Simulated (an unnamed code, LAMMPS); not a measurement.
# 47In2O3-53ZnO (mol %) with crystalline order left by the classical run (65 atoms): from LDA to hybrid functionals

Aim: see how levels and forces of 47In2O3-53ZnO (mol %) with crystalline order left by the classical run (65 atoms) change from semilocal to hybrid functionals, and at what cost.

Calculated with the unnamed code; Kohn-Sham DFT, PBE, PAW (set soft_2), plane waves.

### 1. Set-up

The cell holds 65 atoms: 18 In, 10 Zn and 37 O. Cell: a = 9.494 Å, b = 9.494 Å, c = 9.494 Å, α = 90.0°, β = 90.0°, γ = 90.0°. 65 atoms (18 Sc, 10 Zn, 37 O) placed at random at 4.13 g/cm³, melted at 5000 K for 10 ps at fixed volume with the Morse and Coulomb pair potential with partial charges (Pedone, Malavasi, Menziani, Cormack and Segre, J. Phys. Chem. B 110, 11780 (2006)). Quenched from 5000 K to 300 K at 10 K/ps and fixed volume, held 10 ps at zero pressure, then minimised at fixed cell. Then Sc was replaced by In and the cell scaled by 1.027 (the potential has no terms for the new elements, so the cell is a start for a DFT relaxation).

What the set-up can't give: The quench rate of 10 K/ps is orders of magnitude faster than experiment, which tends to freeze in extra defects. The network of bonds at the start is that of the classical potential that made the cell, and needn't be the one that DFT or experiment would give. Sampling is at Γ alone, for a cell whose shortest periodic width is 9 Å.

### 2. How the cell was made

A classical potential makes the cell, at a small fraction of what the same run would cost in DFT.

This step: classical MD, Morse and Coulomb pair potential with partial charges (Pedone, Malavasi, Menziani, Cormack and Segre, J. Phys. Chem. B 110, 11780 (2006)) (LAMMPS 22 Jul 2025 - Update 4).

File in.lmp:

```
# melt-quench of Sc18Zn10O37
units metal
atom_style charge
boundary p p p
region box block 0 9.3798 0 9.3798 0 9.3798
create_box 3 box
mass 1 44.9559   # Sc
mass 2 65.3800   # Zn
mass 3 15.9990   # O
create_atoms 1 random 18 57950 NULL overlap 1.5 maxtry 2000
create_atoms 2 random 10 57957 NULL overlap 1.5 maxtry 2000
create_atoms 3 random 37 57964 NULL overlap 1.5 maxtry 2000
pair_style hybrid/overlay pedone 5.5 coul/long 8.0
pair_coeff * * coul/long
pair_coeff 1 3 pedone 0.000333 3.144445 3.200000 2.6   # Sc-O
pair_coeff 2 3 pedone 0.001221 3.150679 2.851850 1   # Zn-O
pair_coeff 3 3 pedone 0.042395 1.379316 3.618701 22   # O-O
set type 1 charge 1.8
set type 2 charge 1.2
set type 3 charge -1.2
kspace_style pppm 1.0e-4
neigh_modify delay 0 every 1 check yes
thermo_style custom step time temp pe press density
thermo_modify norm yes
timestep 0.002
thermo 100
min_style cg
minimize 1e-4 1e-4 200 2000
reset_timestep 0
velocity all create 5000 57951 mom yes dist gaussian
fix lim all nve/limit 0.05
fix lan all langevin 5000 5000 0.2 57952 zero yes
thermo 500
run 1000 post no
# [... 10 lines left out ...]
thermo 1666
fix md all npt temp 300 300 0.2 iso 0 0 2
run 5000 post no
unfix md
thermo 100
min_style cg
minimize 0 1e-3 2000 20000
write_dump all custom glass.dump id type xs ys zs modify sort id
```

Command:

```sh
$ lmp -in in.lmp -log none -nocite
```

Numbers of over 12 decimals in the logs are rounded to 6 here.

The log of the run:

```text
LAMMPS (22 Jul 2025 - Update 4)
Created orthogonal box = (0 0 0) to (9.3798 9.3798 9.3798)
Created 18 atoms
Created 10 atoms
Created 37 atoms
PPPM initialization ...
  G vector (1/distance) = 0.37947438
  grid = 10 10 10
  estimated relative force accuracy = 5.4087089e-05
   Step          Time           Temp          PotEng         Press         Density
         0   0              0             -0.044496654    1081305.7      4.1349822
        77   0.154          0             -10.212038      7750.7412      4.1349822
Minimization stats:
  Stopping criterion = energy tolerance
[... 37 lines left out ...]
    244902   489.804        354.05432     -10.333214     -13820.154      4.2803308
    246000   492            332.78324     -10.339254      4460.857       4.3192851
   Step          Time           Temp          PotEng         Press         Density
    246000   492            332.78324     -10.33924       4473.0563      4.3192851
    246010   492.02         332.78324     -10.372574     -10678.094      4.3192851
Minimization stats:
  Stopping criterion = linesearch alpha is zero
  Energy initial, next-to-last, final =
      -10.339240117712   -10.372574389268   -10.372574389268
  Force two-norm initial, final = 8.9879521 0.37792345
  Iterations, force evaluations = 10 53
```

### 3. Plane-wave single point

The first run fixes the reference, at a cutoff of 420 eV.

File input.yaml:

```yaml
crystal:
  lattice:
    - [9.49404, 0.0, 0.0]
    - [0.0, 9.49404, 0.0]
    - [0.0, 0.0, 9.49404]
  atoms:
    - { symbol: In, position: [0.99815, 0.62864, 0.59188] }
    - { symbol: In, position: [0.70782, 0.14989, 0.40559] }
    - { symbol: In, position: [0.3083, 0.63876, 0.4192] }
    - { symbol: In, position: [0.19772, 0.1694, 0.08839] }
    - { symbol: In, position: [0.48591, 0.3256, 0.91898] }
    - { symbol: In, position: [0.44848, 0.99336, 0.94525] }
    - { symbol: In, position: [0.56726, 0.66486, 0.76771] }
    - { symbol: In, position: [0.44573, 0.31772, 0.25372] }
    - { symbol: In, position: [0.71667, 0.48843, 0.09625] }
    - { symbol: In, position: [0.95039, 0.97576, 0.58734] }
    - { symbol: In, position: [0.67737, 0.81216, 0.41898] }
    - { symbol: In, position: [0.71204, 0.84342, 0.07698] }
    - { symbol: In, position: [0.31112, 0.98754, 0.40707] }
    - { symbol: In, position: [0.43625, 0.31524, 0.59139] }
    - { symbol: In, position: [0.18057, 0.15529, 0.75345] }
    - { symbol: In, position: [0.06917, 0.32929, 0.42352] }
    - { symbol: In, position: [0.00069, 0.67352, 0.25186] }
    - { symbol: In, position: [0.68627, 0.48361, 0.43979] }
    - { symbol: Zn, position: [0.16252, 0.84909, 0.06706] }
    - { symbol: Zn, position: [0.83845, 0.34597, 0.70388] }
    - { symbol: Zn, position: [0.93856, 0.67986, 0.90956] }
    - { symbol: Zn, position: [0.22245, 0.51665, 0.79014] }
    - { symbol: Zn, position: [0.0142, 0.3809, 0.97103] }
    - { symbol: Zn, position: [0.82692, 0.14773, 0.9235] }
    - { symbol: Zn, position: [0.36814, 0.65363, 0.0792] }
    - { symbol: Zn, position: [0.22865, 0.82754, 0.7533] }
    - { symbol: Zn, position: [0.59105, 0.01541, 0.71353] }
    - { symbol: Zn, position: [0.9513, 0.02701, 0.22807] }
    - { symbol: O, position: [0.9521, 0.15712, 0.74513] }
    - { symbol: O, position: [0.88974, 0.43948, 0.51724] }
    - { symbol: O, position: [0.94039, 0.14176, 0.41513] }
    - { symbol: O, position: [0.98892, 0.49872, 0.78971] }
    - { symbol: O, position: [0.44039, 0.16294, 0.7677] }
    - { symbol: O, position: [0.2231, 0.30122, 0.26234] }
    - { symbol: O, position: [0.48397, 0.47387, 0.08728] }
    - { symbol: O, position: [0.94381, 0.8289, 0.09155] }
    - { symbol: O, position: [0.17378, 0.00193, 0.23304] }
    - { symbol: O, position: [0.22504, 0.7117, 0.22177] }
    - { symbol: O, position: [0.65882, 0.29729, 0.58156] }
    - { symbol: O, position: [0.93836, 0.52324, 0.09984] }
    - { symbol: O, position: [0.10361, 0.5462, 0.40042] }
    - { symbol: O, position: [0.67516, 0.00391, 0.91675] }
    - { symbol: O, position: [0.46075, 0.15409, 0.41668] }
    - { symbol: O, position: [0.94048, 0.79575, 0.43517] }
    - { symbol: O, position: [0.22004, 0.68749, 0.92679] }
    - { symbol: O, position: [0.18495, 0.99211, 0.59421] }
    - { symbol: O, position: [0.21197, 0.31844, 0.91487] }
    - { symbol: O, position: [0.48973, 0.82504, 0.07803] }
    - { symbol: O, position: [0.71973, 0.64218, 0.27192] }
    - { symbol: O, position: [0.22436, 0.65875, 0.62503] }
    - { symbol: O, position: [0.44813, 0.47693, 0.76199] }
    - { symbol: O, position: [0.45706, 0.85457, 0.76712] }
    - { symbol: O, position: [0.97509, 0.18362, 0.06839] }
    - { symbol: O, position: [0.45587, 0.46979, 0.42373] }
    - { symbol: O, position: [0.73019, 0.97416, 0.25952] }
    - { symbol: O, position: [0.71422, 0.33488, 0.91962] }
    - { symbol: O, position: [0.974, 0.80541, 0.7366] }
    - { symbol: O, position: [0.43, 0.17439, 0.07707] }
    - { symbol: O, position: [0.71383, 0.66317, 0.93673] }
    - { symbol: O, position: [0.67895, 0.65453, 0.58154] }
    - { symbol: O, position: [0.44877, 0.81598, 0.42321] }
    - { symbol: O, position: [0.22205, 0.00648, 0.92373] }
    - { symbol: O, position: [0.21475, 0.30524, 0.59408] }
    - { symbol: O, position: [0.6782, 0.33157, 0.27011] }
    - { symbol: O, position: [0.72273, 0.98293, 0.55984] }
kpoints:
  mp_grid: { grid: [1, 1, 1] }
hamiltonian:
  xc: pbe
scf:
  occupations: { method: fermi_dirac, width: 0.025 }
output:
  forces: true
  stress: true
  populations: true
  dos:
    method: { smearing: { sigma: 0.08 } }
    de: 0.1
    projected: { site_lists: { In: [In], O: [O], Zn: [Zn] } }
  eigenvalues: true
  write_density: true
  write_potential: true
  volumetric_format: npy
```

Command:

```sh
$ dft run input.yaml --threads 4 --pin off --max-ram 8192MiB --backend cpu --events-out ev --progress --plain --runs-dir out
```

The log of the run:

```text
Engine: dft, aarch64-unknown-linux-gnu
Pseudopotentials: kind: paw
Pseudopotential: In, paw, valence charge 13, recommended cutoff 420 eV (normal), In.paw
Pseudopotential: Zn, paw, valence charge 12, recommended cutoff 420 eV (normal), Zn.paw
Pseudopotential: O, paw, valence charge 6, recommended cutoff 420 eV (normal), O.paw
[... 5 lines on functional and potentials left out ...]
Crystal: 65 atoms, lattice volume = 855.762 Å³
Basis set: ecut = 420 eV, 16831 PW (Γ), exchange–correlation on 128×128×128 points (8 copies of the dense FFT grid, shifted against one another)
Bands: 353, of which v1, the nominal top of the filled ones, is band 288 counted from 1 (287 counted from 0)
Symmetry: 1 space group operations
Space group: P1 (ITA 1), of the structure as read, at distance tolerance 9.5e-5 Å
k-points: 1
[... 7 lines on functional and potentials left out ...]
Initial density: superposition of atomic densities (neutral atoms: chi_scale 0, normalization atom), corrected by the library's trained network
Initial wavefunctions: pseudopotential atomic-orbital guess
Functional: x = pbe(κ = 0.804, μ = 0.219515), c = pbe(β = 0.066725)
SCF iter   1: F=—  HF=-154942.843933 eV  |F-HF|=—  |Δ(HF+E_count)|=         —  Δρ=3.01e-3  dr2=7.93e-2  ethr=1.77e-3  ⟨swp⟩=6.0  Hψ=1454  notcnv=0  defer=1
preconditioner: auto → Resta (q_TF=auto, 2.554 Å⁻¹)  ε∞=5.3  [insulator: Δε(μ)=0.521 eV  Ē_g=14.745 eV  σ=0.025 eV  W_gap=1.00  n_scr=250 (ndim 8)  ℏωp=30.5 eV  f_vac=0.055  D(μ)=0.01/eV (n_scr^D=0)  ε∞_Penn≈5.3]
SCF iter   2: F=—  HF=-154942.838983 eV  |F-HF|=—  |Δ(HF+E_count)|=   4.95e-3  Δρ=1.54e-3  dr2=1.36e-2  ethr=1.38e-5  ⟨swp⟩=2.0  Hψ=702  notcnv=0  defer=57
SCF iter   3: F=—  HF=-154942.838729 eV  |F-HF|=—  |Δ(HF+E_count)|=   2.54e-4  Δρ=6.88e-4  dr2=4.94e-3  ethr=2.37e-6  ⟨swp⟩=2.0  Hψ=549  notcnv=0  defer=57
SCF iter   4: F=—  HF=-154942.838759 eV  |F-HF|=—  |Δ(HF+E_count)|=   2.93e-5  Δρ=3.18e-4  dr2=8.30e-4  ethr=8.58e-7  ⟨swp⟩=2.0  Hψ=551  notcnv=0  defer=57
SCF iter   5: F=—  HF=-154942.838645 eV  |F-HF|=—  |Δ(HF+E_count)|=   1.13e-4  Δρ=1.14e-4  dr2=1.14e-4  ethr=1.44e-7  ⟨swp⟩=2.0  Hψ=551  notcnv=0  defer=57
SCF iter   6: F=—  HF=-154942.838682 eV  |F-HF|=—  |Δ(HF+E_count)|=   3.69e-5  Δρ=5.75e-5  dr2=2.86e-5  ethr=1.97e-8  ⟨swp⟩=2.0  Hψ=569  notcnv=0  defer=57
SCF iter   7: F=—  HF=-154942.839926 eV  |F-HF|=—  |Δ(HF+E_count)|=   1.24e-3  Δρ=2.08e-5  dr2=3.76e-6  ethr=4.97e-9  ⟨swp⟩=2.0  Hψ=584  notcnv=0  defer=57
SCF iter   8: F=—  HF=-154942.839928 eV  |F-HF|=—  |Δ(HF+E_count)|=   1.58e-6  Δρ=8.23e-6  dr2=6.52e-7  ethr=6.53e-10  ⟨swp⟩=2.0  Hψ=560  notcnv=0  defer=57
SCF iter   9: F=—  HF=-154942.839928 eV  |F-HF|=—  |Δ(HF+E_count)|=   4.23e-7  Δρ=6.38e-6  dr2=3.07e-7  ethr=1.13e-10  ⟨swp⟩=2.0  Hψ=584  notcnv=0  defer=57
SCF iter  10: F=-154942.839928 eV  HF=-154942.839928 eV  |F-HF|=1.22e-8  |Δ(HF+E_count)|=   7.33e-9  Δρ=1.33e-6  dr2=1.52e-8  ethr=1.74e-11  ⟨swp⟩=13.0  Hψ=2753  notcnv=0
SCF 1 converged in 10 iterations: F = -154942.839928 eV  dr2 = 1.52e-8
  greatest PAW one-centre occupation: 0.992 electrons in one spin orbital (limit 2), on the Zn atom at site 18 (counted from 0), in its partial waves of l = 2
SCF converged after 10 iterations
Free energy (F): -154942.839928 eV
Harris-Foulkes:  -154942.839928 eV  (|F-HF|=1.22e-8)
Internal energy: -154942.839821 eV  (E = F + TS)
E sigma→0 (E₀):  -154942.839875 eV
Entropy (-TS):   -0.000107 eV (-0.002 meV/atom)
Fermi energy:    8.234406 eV
--- Per-component energies (eV) ---
  E_band       = 43.272152
  E_kinetic    = 12183.313398
  E_local      = -49755.239645  (includes V_loc(G=0)·N_el)
  E_nonlocal   = 14665.158486
  E_hartree    = 19842.907236
  E_xc         = -7928.510041
  E_vxc        = -5735.518222  (∫ρ·V_xc dr)
  E_paw        = -99075.292529  (= ΣΔE_a)
  E_vpaw       = -11000.341042  (= ΣTr[D̂ρ^β])
  E_aug_tail   = 0.086075  (compensation charges beyond the density's cutoff)
  E_ewald      = -44875.262801
  E_smearing   = -0.000107  (= −TS)
  E_closure    = 0.000000  (closes the sum)
  Σ components = -154942.839928   (vs F -154942.839928, Δ=0.00e0)
--- Forces (eV/Å), atoms counted from 1 ---
  atom   1  In    -0.48898766     0.55823583    -0.02576790
  atom   2  In    -0.31996530     0.42099180    -0.02091583
  atom   3  In     0.42412979     0.05624583     0.15009909
  atom   4  In     0.06073220     0.40566474     0.44545961
  atom   5  In     0.21371042    -0.04529836    -0.00563196
  atom   6  In    -0.34751892    -0.55021878     1.25227391
  atom   7  In     0.10995050     0.12730187     0.07204459
  atom   8  In    -0.34152653    -0.03303116     0.10759690
  atom   9  In     0.13714259    -0.06305223    -0.18886698
  atom  10  In     0.24970763    -0.22810096     0.16604854
  atom  11  In     0.08244480    -0.24734132    -0.09545048
  atom  12  In    -0.50623064    -0.11563005    -0.07643624
  atom  13  In     0.26208798     0.17112172    -0.17076401
  atom  14  In    -0.12860804    -0.21446657    -0.28248237
[...]
atom  64  O     -0.01868983    -0.19546056    -0.21496778
  atom  65  O     -0.48828319     0.22280481     0.63311229
  max |Σ_I F_I| component: 2.30e-5 eV/Å
--- Stress (GPa, compression-positive) ---
       -0.938610       0.514576      -0.124102
        0.514576       2.928863      -0.186084
       -0.124102      -0.186083       3.321948
  P = ⅓ Tr σ = 1.7707 GPa (17.707 kbar)
--- Band table (eV) ---
  k-point 0: bands = ["-10.1799", "-9.9663", "-9.8490", "-9.8031", [... 337 levels ...], "16.8685", "16.9257", "17.0011", "17.1028", "17.1901", "17.2577", "17.3291", "17.4368", "17.5006", "17.5921", "17.6808", "17.7360"]
--- Löwdin populations: 65 sites ---
  site symbol       q [e]
     0     In     11.9391
     1     In     11.8857
     2     In     11.8435
[...]
64      O      6.8453
  spilling = 0.004899 (of n_electrons = 576.000000)
```

It took 12 s on 4 threads of Arm Neoverse V2, shared host; peak memory 1.2 GiB; 44 s of CPU time.

In the SCF lines HF is the Harris–Foulkes energy and dr2 the Hartree energy of the density residual, in eV; the loop may stop once dr2 is under the threshold and the program's other checks hold. Hψ counts applications of the Hamiltonian.

Read from the output:

```
free energy                                      : -154942.8399 eV
free energy per atom                             : -2383.7360 eV/atom
SCF cycles                                       : 10
pressure                                         : 1.771 GPa
r.m.s. force component                           : 0.3073 eV/Å
longest force                                    : 1.411 eV/Å
Fermi energy                                     : 8.234 eV
gap (highest filled to lowest empty level) : 0.4611 eV
spilling of the projection                       : 0.004899
```

The r.m.s. force component of 0.31 eV/Å and the pressure of 1.8 GPa set the scale for the differences below.

(Part 1 of 3 ends here.)

[Logs are printed without paths, hosts, clocks, repeated set-up lines and the standing remarks that a program may print on its own settings, such as how far it seeks lower states.]

[Hosts, paths, dates, database ids (printed as entryN), source tags and the programs' standing remarks are cut or masked in the printed files.]
